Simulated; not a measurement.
**How the geometry moves the gap of RbCl (Fm-3m)**

Aim: gaps of RbCl (Fm-3m) at the database cell and after a full relaxation.

Calculated with an electronic-structure code; PBE, HSE06 and G0W0, plane waves, PAW.

Report form: the programs' logs are mostly left out.

## 1. The structure

Symmetry: Fm-3m, No. 225, cubic system. Conventional cell: a = 6.579 Å, b = 6.579 Å, c = 6.579 Å, α = 90.00°, β = 90.00°, γ = 90.00°. Nearest to Rb lie 6 Cl at 3.29 Å. Nearest to Cl lie 6 Rb at 3.29 Å. Farther neighbours and most contacts between anions are not listed.

The cell and positions come from the Crystallography Open Database and are kept as given unless a step says otherwise.

## 2. PBE bands at the given cell

Levels along a band path, at the cheap level, show where the edges lie and whether the meshes to come will hold them.

This step: DFT, PBE, plane waves, PAW; PAW set soft_1.

Contents of input.yaml:

```yaml
crystal:
  lattice:
    - [0.0, 3.2895, 3.2895]
    - [3.2895, 0.0, 3.2895]
    - [3.2895, 3.2895, 0.0]
  atoms:
    - { symbol: Rb, position: [0.0, 0.0, 0.0] }
    - { symbol: Cl, position: [0.5, 0.5, 0.5] }
kpoints:
  mp_grid: { grid: [6, 6, 6] }
  band_path:
    path:
      - [[0.0, 0.0, 0.0], [0.5, 0.0, 0.5], [0.625, 0.25, 0.625]]
      - [[0.375, 0.375, 0.75], [0.0, 0.0, 0.0], [0.5, 0.5, 0.5], [0.5, 0.25, 0.75], [0.5, 0.0, 0.5]]
    npoints: 10
hamiltonian:
  xc: pbe
  pseudopotentials: { kind: paw, paw: { folder: soft_1 } }
scf:
  occupations: { method: fermi_dirac, width: 0.02 }
  n_extra_bands: 4
output:
  eigenvalues: true
```

On the command line:

```sh
$ dft run input.yaml --threads 24 --pin off --max-ram 82944MiB --backend cuda --events-out ev --progress --plain --runs-dir out --devices 1 --max-vram 78GiB
```

Wall time 1.6 s (1 × NVIDIA GB200 (shared by 2 runs) with 24 threads of Arm Neoverse V2, shared host); peak memory 0.98 GiB.

This step gave:

```yaml
filled_bands: 8
gap: 5.004 eV
valence_top_at: Γ
conduction_bottom_at: Γ
least_direct_gap: 5.004 eV
```

The gap is direct, at Γ.

## 3. The relaxed cell

Cell and ions were relaxed with PBE; that run is not shown. It left this cell:

Symmetry: Fm-3m, No. 225, cubic system. Conventional cell: a = 6.693 Å, b = 6.693 Å, c = 6.693 Å, α = 90.00°, β = 90.00°, γ = 90.00°. Nearest to Rb lie 6 Cl at 3.35 Å. Nearest to Cl lie 6 Rb at 3.35 Å. Farther neighbours and most contacts between anions are not listed.

## 4. PBE at the relaxed cell

The cell differs from the one that the last finished run ended in (a 4.652 → 4.733 Å, b 4.652 → 4.733 Å, c 4.652 → 4.733 Å).

Changes to input.yaml since step 2:

```diff
@@ -2,5 +2,5 @@
   lattice:
-    - [0.0, 3.2895, 3.2895]
-    - [3.2895, 0.0, 3.2895]
-    - [3.2895, 3.2895, 0.0]
+    - [0.0, 3.3464833635, 3.3464833635]
+    - [3.3464833635, 0.0, 3.3464833635]
+    - [3.3464833635, 3.3464833635, 0.0]
   atoms:
```

Wall time 1.6 s (1 × NVIDIA GB200 (shared by 2 runs) with 24 threads); peak memory 1 GiB.

Numbers from this step:

| Item | Value |
| --- | --- |
| gap | 4.843 eV |
| valence top at | Γ |
| conduction bottom at | Γ |
| least direct gap | 4.843 eV |

The gap is direct, at Γ.

## 5. HSE06 at the relaxed cell

The screened hybrid is the usual rung above semilocal functionals: a quarter of exact exchange, cut off beyond a few ångström.

This step: DFT, HSE06, plane waves, PAW; PAW set soft_1.

input.yaml, the sections that differ from step 4:

```yaml
kpoints:
  mp_grid: { grid: [4, 4, 4] }
  band_path:
    path:
      - [0.0, 0.0, 0.0]
      - [0.5, 0.0, 0.5]
      - [0.625, 0.25, 0.625]
      - [0.375, 0.375, 0.75]
      - [0.5, 0.5, 0.5]
      - [0.5, 0.25, 0.75]
    npoints: 1
hamiltonian:
  xc: hse06
  pseudopotentials: { kind: paw, paw: { folder: soft_1 } }
scf:
  occupations: { method: fixed }
  n_extra_bands: 4
# crystal, output: as in step 4
```

It took 2.9 s on 1 × NVIDIA GB200 (shared by 2 runs) with 24 threads; peak memory 1.2 GiB.

Numbers from this step:

```yaml
gap: 6.126 eV
valence_top_at: Γ
conduction_bottom_at: Γ
least_direct_gap: 6.126 eV
```

The gap stands +1.28 eV against PBE.

## 6. G0W0 at the relaxed cell

Now the one-shot GW correction: screening in the RPA, then the self-energy of the levels asked for. This step takes PAW set soft_1 files.

This step: G0W0 on PBE, plane waves, PAW; PAW set soft_1.

Contents of input.yaml:

```yaml
crystal:
  lattice:
    - [0.0, 3.3464833635, 3.3464833635]
    - [3.3464833635, 0.0, 3.3464833635]
    - [3.3464833635, 3.3464833635, 0.0]
  atoms:
    - { symbol: Rb, position: [0.0, 0.0, 0.0] }
    - { symbol: Cl, position: [0.5, 0.5, 0.5] }
kpoints:
  mp_grid: { grid: [4, 4, 4] }
hamiltonian:
  xc: pbe
  pseudopotentials: { kind: paw, paw: { folder: soft_1 } }
scf:
  occupations: { method: fixed }
gw:
  n_empty_bands: 223
  ecut_chi: 120
  qp_bands: [v2, c2]
  qp_kpoints: band_edges
  screening: { model: contour_deformation }
```

The job ended after 2.9 s (1 × NVIDIA GB200 (shared by 2 runs) with 24 threads; peak memory 1.2 GiB).

This step gave:

- bands summed: 231
- RPA ε∞ on this mesh (eigenvalues): 2.136, 2.136, 2.136
- plane waves in the screening matrix: 229
- G0W0 gap on the mesh: 7.481 eV
- k of the valence top: 0, 0, 0
- k of the conduction bottom: 0, 0, 0
- starting gap on the mesh: 4.843 eV
- least direct G0W0 gap on the computed points: 7.481 eV

The gap on the mesh goes from 4.84 eV to 7.48 eV, a correction of +2.64 eV. Between the two edge states, bare exchange in place of the xc potential would open the gap by 7.99 eV, and correlation takes back 5.35 eV.

## 7. G0W0 at the given cell

input.yaml, the sections that differ from step 6:

```yaml
crystal:
  lattice:
    - [0.0, 3.2895, 3.2895]
    - [3.2895, 0.0, 3.2895]
    - [3.2895, 3.2895, 0.0]
  atoms:
    - { symbol: Rb, position: [0.0, 0.0, 0.0] }
    - { symbol: Cl, position: [0.5, 0.5, 0.5] }
gw:
  n_empty_bands: 212
  ecut_chi: 120
  qp_bands: [v2, c2]
  qp_kpoints: band_edges
  screening: { model: contour_deformation }
# kpoints, hamiltonian, scf: as in step 6
```

Elapsed: 3.1 s, on 1 × NVIDIA GB200 (shared by 2 runs) with 24 threads; peak memory 1.2 GiB; 6.2 s of CPU time.

Numbers from this step:

| Property | Result |
| --- | --- |
| bands summed | 220 |
| RPA ε∞ on this mesh (eigenvalues) | 2.187, 2.187, 2.187 |
| plane waves in the screening matrix | 181 |
| G0W0 gap on the mesh | 7.613 eV |
| k of the valence top | 0, 0, 0 |
| k of the conduction bottom | 0, 0, 0 |
| starting gap on the mesh | 5.004 eV |
| least direct G0W0 gap on the computed points | 7.613 eV |

The gap on the mesh goes from 5.00 eV to 7.61 eV, a correction of +2.61 eV. Between the two edge states, bare exchange in place of the xc potential would open the gap by 8.05 eV, and correlation takes back 5.44 eV.

## 8. Together

G0W0 rows are gaps on the mesh, lowered by the amount that the mesh misses the start's edges, a rough step that assumes the same correction there.

```csv
level,given cell (eV),relaxed cell (eV),change (eV)
PBE,5.00,4.84,−0.16
HSE06,-,6.13,-
G0W0@PBE,7.61,7.48,−0.13
```

## 9. What came out

```json
{
  "volume change": "+5.3 %",
  "PBE, given cell": "5.00 eV",
  "PBE, relaxed cell": "4.84 eV",
  "HSE06, relaxed cell": "6.13 eV",
  "G0W0@PBE, relaxed cell": "7.48 eV",
  "G0W0@PBE, given cell": "7.61 eV",
  "known limits": "not at the basis limit; no spin-orbit coupling"
}
```

In words: Relaxation changes the volume by +5.3 % and the gap by −0.16 eV (PBE) and −0.13 eV (G0W0@PBE). Bands and cutoff are finite, so the gap is not at the basis limit. The miss can reach some tenths of an eV and take either sign; the mesh is an error of its own. The many-body steps are scalar-relativistic: spin-orbit coupling is not in them.

[Paths, hosts, dates, memory and timing lines, banners, echoed tables and standing remarks are left out of the program output.]

[Logs are printed without paths, hosts, clocks, repeated set-up lines and the standing remarks that a program may print on its own settings, such as how far it seeks lower states.]

[Runs of the session that timed out or met a known fault of the program may be left out.]

[Cells called generated may have been cut or substituted from an entry of the Crystallography Open Database or the Materials Project.]

[Hosts, paths, dates, database ids (printed as entryN), source tags and the programs' standing remarks are cut or masked in the printed files.]
